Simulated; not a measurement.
# LaAl4 with a Al vacancy: unfolded bands, part 2 of 2

How much of the parent's band structure survives the defect in LaAl4 with a Al vacancy? Spin–orbit coupling is left out of the bands throughout.

DFT, PBEsol+U, plane-wave PAW, default files, scalar-relativistic.

So far: The host crystal; Relaxing the atoms; Effective bands.

## 4. Effective bands (continued)

Maxima picked by a test of local sharpness, so broad peaks and shoulders can be missing; peaks within 0.45 eV of a curve's cut are left out. Valence peaks, by row:

```csv
photon energy (eV),binding energy (eV),height (% of the maximum within 13 eV),main shell,its share (%)
21.2,6.2,21.62,La 5d,75.89
21.2,4.5,24.24,La 5d,78.66
21.2,1.4,100,La 5d,96.15
21.2,0.3,62.3,La 5d,94.94
150,16.8,95.47,La 5p,95.16
150,6.3,54.5,Al 3s,60
150,4.55,61.38,Al 3s,48.34
150,2,100,Al 3p,75.48
150,0.25,58.77,Al 3p,42.84
1487,16.8,618.6,La 5p,99.67
1487,6.3,54.45,Al 3s,62.13
1487,4.55,54.41,Al 3s,56.42
1487,1.4,100,La 5d,78.32
1487,0.25,70.21,La 5d,68.26
2150,16.8,813.5,La 5p,99.75
2150,6.3,58.47,Al 3s,63.29
2150,4.55,57.55,Al 3s,58.34
2150,1.4,100,La 5d,79.32
2150,0.25,70.95,La 5d,68.41
5415,16.8,1707,La 5p,99.85
5415,6.35,80.21,Al 3s,66.18
5415,4.6,76.49,Al 3s,63
5415,1.4,100,La 5d,73.84
5415,0.25,75.73,La 5d,59.67
```

The intensity has structure finer than the step of the table below, so its rows give means over 1 eV, whole bins alone (the curve runs from -18.7 to 1.38 eV). Peaks (eV: height): Al K-beta -2.0: 99.8; Al K-beta, E along x -2.0: 97.5; Al K-beta, E along y -2.0: 99.1; Al K-beta, E along z -2.0: 103; Al L2,3 -6.3: 100.0, -4.6: 91.4, -0.1: 54.1.

Shapes are the site's partial DOS without matrix elements, which overweights lines from ligand s bands. The intensity by emission energy less the core level's binding energy, zero at the Fermi level; means over each step; values in % of the unpolarised maximum:

```csv
emission energy less the core level's binding energy (eV),Al K-beta,"Al K-beta, E along x","Al K-beta, E along y","Al K-beta, E along z","Al L2,3"
-18,1.97,1.93,1.97,2.03,1.13
-17,4.16,4.09,4.18,4.21,2.69
-16,2.79,2.78,2.84,2.76,1.65
-15,1.29,1.29,1.31,1.28,0.929
-14,0.922,0.921,0.929,0.914,0.918
-13,0.900,0.904,0.905,0.889,1.15
-12,1.07,1.08,1.08,1.05,1.66
-11,1.49,1.51,1.50,1.46,2.83
-10,2.65,2.67,2.66,2.62,7.02
-9,6.93,6.98,6.93,6.87,31.8
-8,15.0,16.3,16.2,12.5,64.9
-7,22.4,24.6,24.3,18.2,82.5
-6,26.8,26.4,26.0,28.0,87.5
-5,31.9,30.6,30.1,35.0,79.0
-4,41.7,38.7,38.4,48.0,72.9
-3,64.4,62.1,61.2,69.7,51.1
-2,93.5,91.5,92.4,96.6,31.7
-1,57.2,56.3,57.4,57.5,23.6
0,23.6,21.8,23.3,22.9,24.4
```

Table of broadened DOS, unweighted empty DOS by E, zero at the Fermi level; read off at these points:

```csv
E (eV),"broadened DOS, unweighted empty DOS (states/eV/cell)"
-0.93,1.1e-4
-0.82,7.9e-4
-0.72,0.00451
-0.62,0.0212
-0.53,0.0819
-0.42,0.262
-0.33,0.697
-0.23,1.55
-0.12,2.91
-0.03,4.67
0.07,6.52
0.17,8.11
0.28,9.21
0.38,9.82
0.47,10.0
0.57,10.1
0.68,10.3
0.78,10.7
0.88,11.4
0.97,12.4
1.07,13.3
1.18,13.9
1.27,14.1
1.38,14.0
1.48,13.7
1.57,13.3
1.68,13.1
1.77,12.9
1.88,12.8
1.98,12.9
2.08,13.1
```

Recipe: projected DOS times atomic cross section and asymmetry factor (linear light, 30° from the polarisation), occupied states only, Fermi edge at 300 K, a Lorentzian width of 0.1 eV growing by 0.08 eV per eV of binding energy, and a resolution of 0.3 eV. Curves are cut 10 eV under the photon energy, above any shell that the free atom's threshold puts out of reach, or at the lower edge of the window: 11.2 eV at 21.2 eV, 18.8 eV at 150 eV, 18.8 eV at 1486.7 eV, 18.8 eV at 2150 eV and 18.8 eV at 5414.7 eV. A star in tables and legends marks shells that hold the states left over by the projection (0.5 % of the filled ones), a stand-in for orbitals that the files don't project on. Matrix elements of the solid and inelastic losses aren't modelled, nor non-dipole terms, which matter above 3 keV.

Share of each shell in the spectrum's area (%), by photon energy:

```csv
shell,21.2 eV,150 eV,1486.7 eV,2150 eV,5414.7 eV
Al 3s,7.8,26.3,10.5,9.2,6.9
Al 3p,3.1,36.7,2.0,1.2,0.3
La 5p,0.0,28.3,74.1,78.6,86.7
La 5d,88.2,2.1,12.3,10.0,4.9
La 4f,0.2,5.8,0.3,0.2,0.0
```

Cross sections used, in Mb an electron:

```csv
shell,21.2 eV,150 eV,1486.7 eV,2150 eV,5414.7 eV
Al 3s,0.15,0.028,3.5e-4,1.4e-4,1.3e-5
Al 3p,0.070,0.018,4.0e-5,1.2e-5,4.4e-7
La 5p,-,0.034,0.0016,7.8e-4,1.1e-4
La 5d,3.4,0.0094,6.5e-4,2.5e-4,1.6e-5
La 4f,0.28,0.58,8.8e-4,2.2e-4,4.8e-6
```

The largest force component on a free atom is 0.035 eV/Å, a little over the usual target of 0.03 eV/Å. At the Fermi level the DOS is 9.56 states/eV a cell, and on the broadened curves Al 3p holds 39 % of the total there.

## 5. Results

```json
{"least gap of the main run, on its meshes and path": "under 0.05 eV or none", "weight of the stored levels near the edges (6 eV each way at most) held by levels of under half a state": "43 %, in 24.5 levels a point", "strongest listed peak within 13 eV of the zero, at 1486.7 eV": "1.4 eV binding, mostly La 5d", "strongest listed peak within 13 eV of the zero, at 21.2 eV": "1.4 eV binding, mostly La 5d"}
```

In words: In LaAl4 with a Al vacancy, 22 % of the unfolded weight of the stored levels near the edges (6 eV each way at most) lies in levels of weight 0.8 or more, which follow one band of the small cell, and 43 % in levels under 0.5 (counting the strongest levels, 40 or so a point); close or degenerate levels can share a band's weight without a visible splitting, and the cell has no clear gap on its mesh. At 21.2 eV the valence spectrum has its highest listed peaks within 10.8 eV at 0.3 eV (La 5d) and 1.4 eV (La 5d). At 1486.7 eV the valence spectrum has its highest listed peaks within 13 eV at 0.2 eV (La 5d), 1.4 eV (La 5d), 4.5 eV (Al 3s) and 6.3 eV (Al 3s), and the deeper La 5p line at 16.8 eV is higher still (without the spin–orbit splitting that a measurement shows). The shell named is the one with most of the intensity, cross sections included, not always the one with most states there. The structure comes from a computed Materials Project entry, not from a measurement. Spin–orbit coupling is left out, which matters for the heavy atoms here. Point labels of the unfolded spectra are those of the small cell's ideal zone; band tables of other cells use their own zones, and a strained cell shifts the points a little. One cell of 19 atoms and one direction of each star were sampled; over many such cells the split levels would merge into broadened bands.

Run times and hardware (PBEsol+U, cutoff 420 eV), all on 4 threads of Intel Xeon Platinum 8488C (Sapphire Rapids), shared host:

| run | formula | atoms | k-mesh | wall time |
| --- | --- | --- | --- | --- |
| SCF | LaAl4 | 5 | 8×8×8 | 3 s |
| relaxation of atoms | La4Al15 | 19 | 6×4×4 | 71 s |
| SCF, states at listed k-points and DOS | La4Al15 | 19 | 6×4×4 | 54 s |

[Logs are printed without paths, hosts, clocks, repeated set-up lines and the standing remarks that a program may print on its own settings, such as how far it seeks lower states.]

[Hosts, paths, dates, database ids (printed as entryN), source tags and the programs' standing remarks are cut or masked in the printed files.]

[Maps of the electrostatic potential energy from the program leave out the sawtooth potential of an applied field or a dipole correction, so their vacuum need not be flat; work functions include it.]
